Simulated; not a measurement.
# Angle-resolved view of the (100) face of CsCl-type MgRh (slab Mg5Rh4), part 3 of 4

How far below the vacuum do the levels of the (100) face of CsCl-type MgRh (slab Mg5Rh4) lie, and where along the normal do they sit?

DFT, PBEsol, plane-wave PAW, default files, scalar-relativistic (the session's first sound run).

So far, work function, upper face (eV): step 2 (relaxation) 3.15; step 3 (layer-resolved bands, DOS and potential) 3.12.

### Step 4. Z+1 stand-in on atom 1

This step: DFT, PBEsol, plane-wave PAW, own files, scalar-relativistic.

System of this step: Mg19AlRh16. The cell holds 36 atoms: 1 Al, 19 Mg and 16 Rh. Cell: a = 6.198 Å, b = 6.198 Å, c = 26.397 Å, α = 90.0°, β = 90.0°, γ = 90.0°. It derives from MgRh. Regions: L1, 4 atoms (1 Al and 3 Mg); L2, 4 atoms (4 Rh); L3, 4 atoms (4 Mg); mid, 4 atoms (4 Mg); rest, 20 atoms (12 Rh and 8 Mg). Vacuum lies along c.

An atom with a screened core hole acts much like the next element, so total energies with that element on different sites give core-level shifts. The cell is repeated 2×2×1 to part the stand-in from its images.

input.yaml

```yaml
crystal:
  lattice:
    - [6.1984, 0.0, 0.0]
    - [0.0, 6.1984, 0.0]
    - [0.0, 0.0, 26.3968]
  atoms:
    - { symbol: Al, position: [0.5, 0.5, 0.7296704139] }
    - { symbol: Mg, position: [0.5, 1.0, 0.7296704139] }
    - { symbol: Mg, position: [1.0, 0.5, 0.7296704139] }
    - { symbol: Mg, position: [1.0, 1.0, 0.7296704139] }
    - { symbol: Rh, position: [0.25, 0.25, 0.6758842999] }
    - { symbol: Rh, position: [0.25, 0.75, 0.6758842999] }
    - { symbol: Rh, position: [0.75, 0.25, 0.6758842999] }
    - { symbol: Rh, position: [0.75, 0.75, 0.6758842999] }
    - { symbol: Mg, position: [0.5, 0.5, 0.6166078079] }
    - { symbol: Mg, position: [0.5, 1.0, 0.6166078079] }
    - { symbol: Mg, position: [1.0, 0.5, 0.6166078079] }
    - { symbol: Mg, position: [1.0, 1.0, 0.6166078079] }
    - { symbol: Rh, position: [0.25, 0.25, 0.558704085] }
    - { symbol: Rh, position: [0.25, 0.75, 0.558704085] }
    - { symbol: Rh, position: [0.75, 0.25, 0.558704085] }
    - { symbol: Rh, position: [0.75, 0.75, 0.558704085] }
    - { symbol: Mg, position: [0.5, 0.5, 0.5] }
    - { symbol: Mg, position: [0.5, 1.0, 0.5] }
    - { symbol: Mg, position: [1.0, 0.5, 0.5] }
    - { symbol: Mg, position: [1.0, 1.0, 0.5] }
    - { symbol: Rh, position: [0.25, 0.25, 0.441295915] }
    - { symbol: Rh, position: [0.25, 0.75, 0.441295915] }
    - { symbol: Rh, position: [0.75, 0.25, 0.441295915] }
    - { symbol: Rh, position: [0.75, 0.75, 0.441295915] }
    - { symbol: Mg, position: [0.5, 0.5, 0.3833921921] }
    - { symbol: Mg, position: [0.5, 1.0, 0.3833921921] }
    - { symbol: Mg, position: [1.0, 0.5, 0.3833921921] }
    - { symbol: Mg, position: [1.0, 1.0, 0.3833921921] }
    - { symbol: Rh, position: [0.25, 0.25, 0.3241157001] }
    - { symbol: Rh, position: [0.25, 0.75, 0.3241157001] }
    - { symbol: Rh, position: [0.75, 0.25, 0.3241157001] }
    - { symbol: Rh, position: [0.75, 0.75, 0.3241157001] }
    - { symbol: Mg, position: [0.5, 0.5, 0.2703295861] }
    - { symbol: Mg, position: [0.5, 1.0, 0.2703295861] }
    - { symbol: Mg, position: [1.0, 0.5, 0.2703295861] }
    - { symbol: Mg, position: [1.0, 1.0, 0.2703295861] }
kpoints:
  mp_grid: { grid: [6, 6, 1] }
scf:
  occupations: { method: fermi_dirac, width: 0.05 }
  n_extra_bands: 11
hamiltonian:
  xc: pbesol
  pseudopotentials: { kind: paw, source: dft }
output:
  forces: true
  write_potential: true
  volumetric_format: []
efield:
  axis: 3
  dipole_correction: true
```

The run is started by

```bash
> dft run input.yaml --threads 8 --pin off --max-ram 20480MiB --backend cpu --events-out ev --progress --plain --runs-dir out
```

Numbers of over 12 decimals in the logs are rounded to 6 here.

Log:

```text
[...]
Crystal: 36 atoms, lattice volume = 1014.169 Å³
Basis set: ecut = 900 eV, 62213 PW (Γ), exchange–correlation on 128×128×540 points (8 copies of the dense FFT grid, shifted against one another)
Bands: 248, of which v1, the nominal top of the filled ones, is band 237 counted from 1 (236 counted from 0)
Symmetry: 8 space group operations
[...]
k-points: 10 of 36
[...]
SCF iter   1: F=—  HF=-140208.835086 eV  |F-HF|=—  |Δ(HF+E_count)|=         —  Δρ=4.74e-2  dr2=7.72e1  ethr=3.10e-3  p=0.000 e·Å  D=4.00e-9 V/Å  ΔV_dip=-0.00 eV  dr2_dipole=1.95e-2  V_vac-E_F(+/−)=7.20/7.20 eV  ⟨swp⟩=18.9  Hψ=9860  notcnv=0  defer=1
efield: sawtooth ramp at fractional position 0.9500 (placed from the atoms, in the widest stretch of the axis that holds none; the zero of the levels goes with the place), width 0.1000; the density the first Hamiltonian is built on has a dipole p = 0.000 e·Å; the dipole correction subtracts the counter field D = 4.00e-9 V/Å, which shifts the + side's vacuum level by -0.00 eV against the − side's; the planar-averaged density in the ramp window peaks in size at 1.7e-5 e/Å³
[...]
SCF iter   2: F=—  HF=-140199.581682 eV  |F-HF|=—  |Δ(HF+E_count)|=    9.25e0  Δρ=2.06e-2  dr2=5.01e1  ethr=3.10e-3  p=-0.066 e·Å  D=-1.18e-2 V/Å  ΔV_dip=0.31 eV  dr2_dipole=1.97e-1  V_vac-E_F(+/−)=1.05/0.73 eV  ⟨swp⟩=16.2  Hψ=13603  notcnv=0  defer=15
[...]
SCF iter  10: F=-140196.240373 eV  HF=-140196.240373 eV  |F-HF|=6.61e-9  |Δ(HF+E_count)|=   2.76e-8  Δρ=1.12e-6  dr2=2.53e-8  ethr=2.11e-11  p=-0.009 e·Å  D=-1.57e-3 V/Å  ΔV_dip=0.04 eV  dr2_dipole=8.39e-10  V_vac-E_F(+/−)=3.19/3.15 eV  ⟨swp⟩=36.9  Hψ=25207  notcnv=0
WARN: efield: at this solve's end the planar-averaged density reaches 1.77e-5 e/Å³ inside the ramp window [0.9121, 0.0879] (bound 1e-5 e/Å³); by the running means of the window's planes the mean density over a ramp is at most 1.58e-5 e/Å³, which is held to the bound (the quickstart, § The vacuum guard, A window that rings); the window's nearer edge stands 4.82 Å from this solve's nearest atom along the axis. Its work [...]
SCF 1 converged in 10 iterations: F = -140196.240373 eV  dr2 = 2.53e-8
[...]
SCF converged after 10 iterations
Free energy (F): -140196.240373 eV
[...]
Internal energy: -140196.083687 eV  (E = F + TS)
E sigma→0 (E₀):  -140196.162030 eV
Entropy (-TS):   -0.156685 eV (-4.352 meV/atom)
Fermi energy:    5.608033 eV
Dipole field:    D = -0.001582 V/Å  (p = -0.008869 e·Å, saw-weighted, corrected)
Work function:   Φ+ = 3.1890 eV   Φ− = 3.1472 eV
Levels:          The Fermi level and band energies are counted from a zero that moves with the ramp; work functions are not
Vacuum region:   at the solve's end the planar-averaged density reaches 1.77e-5 e/Å³ inside the ramp window [0.9121, 0.0879] (bound 1e-5 e/Å³); by the running means of the window's planes the mean density over a ramp is at most 1.58e-5 e/Å³, which is held to the bound (the quickstart, § The vacuum guard, A window that rings)
[...]
--- Forces (eV/Å), atoms counted from 1 ---
  atom   1  Al    -0.00000000     0.00000000    -1.89405409
  atom   2  Mg    -0.00000000     0.00000000     0.07917833
  atom   3  Mg     0.00000000     0.00000000     0.07917833
  atom   4  Mg    -0.00000000     0.00000000    -0.03324038
  atom   5  Rh     0.37265433     0.37265433     0.51307335
  atom   6  Rh     0.37265433    -0.37265433     0.51307335
  atom   7  Rh    -0.37265433     0.37265433     0.51307335
  atom   8  Rh    -0.37265433    -0.37265433     0.51307335
  atom   9  Mg     0.00000000     0.00000000    -0.08046424
  atom  10  Mg     0.00000000     0.00000000    -0.07781973
  atom  11  Mg     0.00000000     0.00000000    -0.07781973
  atom  12  Mg    -0.00000000     0.00000000    -0.15659304
  atom  13  Rh     0.00495852     0.00495852    -0.10930019
  atom  14  Rh     0.00495852    -0.00495852    -0.10930019
  atom  15  Rh    -0.00495852     0.00495852    -0.10930019
  atom  16  Rh    -0.00495852    -0.00495852    -0.10930019
  atom  17  Mg     0.00000000     0.00000000     0.00591136
  atom  18  Mg     0.00000000     0.00000000    -0.00859675
  atom  19  Mg     0.00000000     0.00000000    -0.00859675
  atom  20  Mg     0.00000000     0.00000000    -0.00508303
  atom  21  Rh     0.00029708     0.00029708     0.13644294
  atom  22  Rh     0.00029708    -0.00029708     0.13644294
  atom  23  Rh    -0.00029708     0.00029708     0.13644294
  atom  24  Rh    -0.00029708    -0.00029708     0.13644294
  atom  25  Mg    -0.00000000     0.00000000     0.04316841
  atom  26  Mg    -0.00000000     0.00000000     0.04419190
  atom  27  Mg    -0.00000000     0.00000000     0.04419190
  atom  28  Mg    -0.00000000     0.00000000     0.05007728
  atom  29  Rh     0.00061021     0.00061021    -0.03622416
  atom  30  Rh     0.00061021    -0.00061021    -0.03622416
  atom  31  Rh    -0.00061021     0.00061021    -0.03622416
  atom  32  Rh    -0.00061021    -0.00061021    -0.03622416
  atom  33  Mg     0.00000000     0.00000000    -0.00450693
  atom  34  Mg     0.00000000     0.00000000    -0.00467566
  atom  35  Mg    -0.00000000     0.00000000    -0.00467566
  atom  36  Mg    -0.00000000     0.00000000    -0.00573328
  max |Σ_I F_I| component: 5.98e-6 eV/Å
--- Band table (eV; the first three rows and the last of 10) ---
  k-point 0: bands = [... 233 lower, 5.9155, 5.9516, 6.0695, 6.2043, 6.2947, 6.2947, 6.3024, 6.3102, ... 7 higher]
  k-point 1: bands = [... 233 lower, 5.6789, 5.7721, 5.8857, 6.0715, 6.1395, 6.1922, 6.2839, 6.4093, ... 7 higher]
  k-point 2: bands = [... 233 lower, 5.3623, 5.4925, 5.7484, 5.8446, 6.1666, 6.3572, 6.5878, 6.5967, ... 7 higher]
  k-point 9: bands = [... 233 lower, 4.7646, 4.7654, 4.7654, 5.0642, 5.2432, 5.2432, 5.2511, 5.8777, ... 7 higher]
```

Wall time 5 min (8 threads of Arm Neoverse V1, shared host); peak memory 12 GiB; 39 min of CPU time.

Numbers from this step:

| Property | Result |
| --- | --- |
| free energy | -140196.2404 eV |
| energy at zero smearing | -140196.1620 eV |
| smearing term TS | 0.1567 eV |
| Fermi energy | 5.608 eV |
| symmetry operations | 8 |

### Step 5. Z+1 stand-in on atom 9

System of this step: Mg19AlRh16. The cell holds 36 atoms: 19 Mg, 16 Rh and 1 Al. Its edges and angles: a = 6.198 Å, b = 6.198 Å, c = 26.397 Å, α = 90.0°, β = 90.0°, γ = 90.0°. It derives from MgRh. Regions: L1, 4 atoms (4 Mg); L2, 4 atoms (4 Rh); L3, 4 atoms (1 Al and 3 Mg); mid, 4 atoms (4 Mg); rest, 20 atoms (12 Rh and 8 Mg). Vacuum lies along c.

The same swap on atom 9.

Changes to input.yaml since step 4:

```diff
@@ -6,3 +6,3 @@
   atoms:
-    - { symbol: Al, position: [0.5, 0.5, 0.7296704139] }
+    - { symbol: Mg, position: [0.5, 0.5, 0.7296704139] }
     - { symbol: Mg, position: [0.5, 1.0, 0.7296704139] }
@@ -14,3 +14,3 @@
     - { symbol: Rh, position: [0.75, 0.75, 0.6758842999] }
-    - { symbol: Mg, position: [0.5, 0.5, 0.6166078079] }
+    - { symbol: Al, position: [0.5, 0.5, 0.6166078079] }
     - { symbol: Mg, position: [0.5, 1.0, 0.6166078079] }
```

Log:

```text
[...]
Crystal: 36 atoms, lattice volume = 1014.169 Å³
Basis set: ecut = 900 eV, 62213 PW (Γ), exchange–correlation on 128×128×540 points (8 copies of the dense FFT grid, shifted against one another)
Bands: 248, of which v1, the nominal top of the filled ones, is band 237 counted from 1 (236 counted from 0)
Symmetry: 8 space group operations
[...]
k-point 0: bands = [... 233 lower, 5.9054, 5.9600, 6.1434, 6.2229, 6.2593, 6.2857, 6.2857, 6.3451, ... 7 higher]
  k-point 1: bands = [... 233 lower, 5.6974, 5.7748, 5.8864, 6.0677, 6.1393, 6.2273, 6.2635, 6.5711, ... 7 higher]
  k-point 2: bands = [... 233 lower, 5.4015, 5.5306, 5.7611, 5.8554, 6.1648, 6.4309, 6.7192, 6.8298, ... 7 higher]
  k-point 9: bands = [... 233 lower, 4.7650, 4.7673, 4.7673, 5.2723, 5.2723, 5.2737, 5.2755, 6.0824, ... 7 higher]
[key lines of the parts left out:]
SCF converged after 10 iterations
Free energy (F): -140197.175712 eV
Fermi energy:    5.626578 eV
Dipole field:    D = 0.001536 V/Å  (p = 0.008611 e·Å, saw-weighted, corrected)
Work function:   Φ+ = 3.1088 eV   Φ− = 3.1494 eV
```

The job ended after 4.5 min (8 threads; peak memory 12 GiB; 36 min of CPU time).

Numbers from this step:

```
free energy             : -140197.1757 eV
energy at zero smearing : -140197.0963 eV
smearing term TS        : 0.1588 eV
Fermi energy            : 5.627 eV
```

### Step 6. Z+1 stand-in on atom 17

System of this step: Mg19AlRh16. The cell holds 36 atoms: 19 Mg, 16 Rh and 1 Al. Its edges and angles: a = 6.198 Å, b = 6.198 Å, c = 26.397 Å, α = 90.0°, β = 90.0°, γ = 90.0°. It derives from MgRh. Regions: L1, 4 atoms (4 Mg); L2, 4 atoms (4 Rh); L3, 4 atoms (4 Mg); mid, 4 atoms (1 Al and 3 Mg); rest, 20 atoms (12 Rh and 8 Mg). Vacuum lies along c.

The same swap on atom 17.

Changes to input.yaml since step 5:

```diff
@@ -14,3 +14,3 @@
     - { symbol: Rh, position: [0.75, 0.75, 0.6758842999] }
-    - { symbol: Al, position: [0.5, 0.5, 0.6166078079] }
+    - { symbol: Mg, position: [0.5, 0.5, 0.6166078079] }
     - { symbol: Mg, position: [0.5, 1.0, 0.6166078079] }
@@ -22,3 +22,3 @@
     - { symbol: Rh, position: [0.75, 0.75, 0.558704085] }
-    - { symbol: Mg, position: [0.5, 0.5, 0.5] }
+    - { symbol: Al, position: [0.5, 0.5, 0.5] }
     - { symbol: Mg, position: [0.5, 1.0, 0.5] }
```

Log:

```text
[...]
Crystal: 36 atoms, lattice volume = 1014.169 Å³
Basis set: ecut = 900 eV, 62213 PW (Γ), exchange–correlation on 128×128×540 points (8 copies of the dense FFT grid, shifted against one another)
Bands: 248, of which v1, the nominal top of the filled ones, is band 237 counted from 1 (236 counted from 0)
Symmetry: 8 space group operations
[...]
k-point 0: bands = [... 233 lower, 5.8984, 5.9372, 6.2027, 6.2051, 6.2484, 6.2764, 6.2770, 6.2770, ... 7 higher]
  k-point 1: bands = [... 233 lower, 5.6812, 5.7506, 5.8754, 6.0301, 6.1312, 6.1320, 6.2620, 6.5828, ... 7 higher]
  k-point 2: bands = [... 233 lower, 5.4252, 5.5296, 5.7571, 5.8370, 6.1496, 6.4778, 6.7216, 6.8361, ... 7 higher]
  k-point 9: bands = [... 233 lower, 4.7309, 4.7337, 4.7399, 5.2882, 5.2947, 5.2947, 5.2969, 6.0740, ... 7 higher]
[key lines of the parts left out:]
SCF converged after 10 iterations
Free energy (F): -140197.195831 eV
Fermi energy:    5.618619 eV
Dipole field:    D = -0.000002 V/Å  (p = -0.000014 e·Å, saw-weighted, corrected)
Work function:   Φ+ = 3.1459 eV   Φ− = 3.1459 eV
```

Elapsed: 4.4 min, on 8 threads; peak memory 12 GiB; 34 min of CPU time.

This step gave:

| Property | Result |
| --- | --- |
| free energy | -140197.1958 eV |
| energy at zero smearing | -140197.1168 eV |
| smearing term TS | 0.1582 eV |
| Fermi energy | 5.619 eV |

### Step 7. Shifts from the Z+1 runs

An atom with a screened core hole acts like the next element, so the difference of two such total energies is the shift between the two sites; positive is more bound. Shifts count from the last listed atom of each element.

| atom | region | replaced by | shell meant | free energy (eV) | shift (eV) |
| --- | --- | --- | --- | --- | --- |
| Mg1 | layer 1 | Al | 2p | -140196.240 | +0.96 |
| Mg9 | layer 3 | Al | 2p | -140197.176 | +0.02 |
| Mg17 | middle | Al | 2p | -140197.196 | +0.00 |

The stand-in's nearest image is 6.2 Å away. The method gives no absolute levels and the same shift for every shell of an atom.

[end of part 3 of 4]

[Logs are printed without paths, hosts, clocks, repeated set-up lines and the standing remarks that a program may print on its own settings, such as how far it seeks lower states.]

[Hosts, paths, dates, database ids (printed as entryN), source tags and the programs' standing remarks are cut or masked in the printed files.]

[Maps of the electrostatic potential energy from the program leave out the sawtooth potential of an applied field or a dipole correction, so their vacuum need not be flat; work functions include it.]
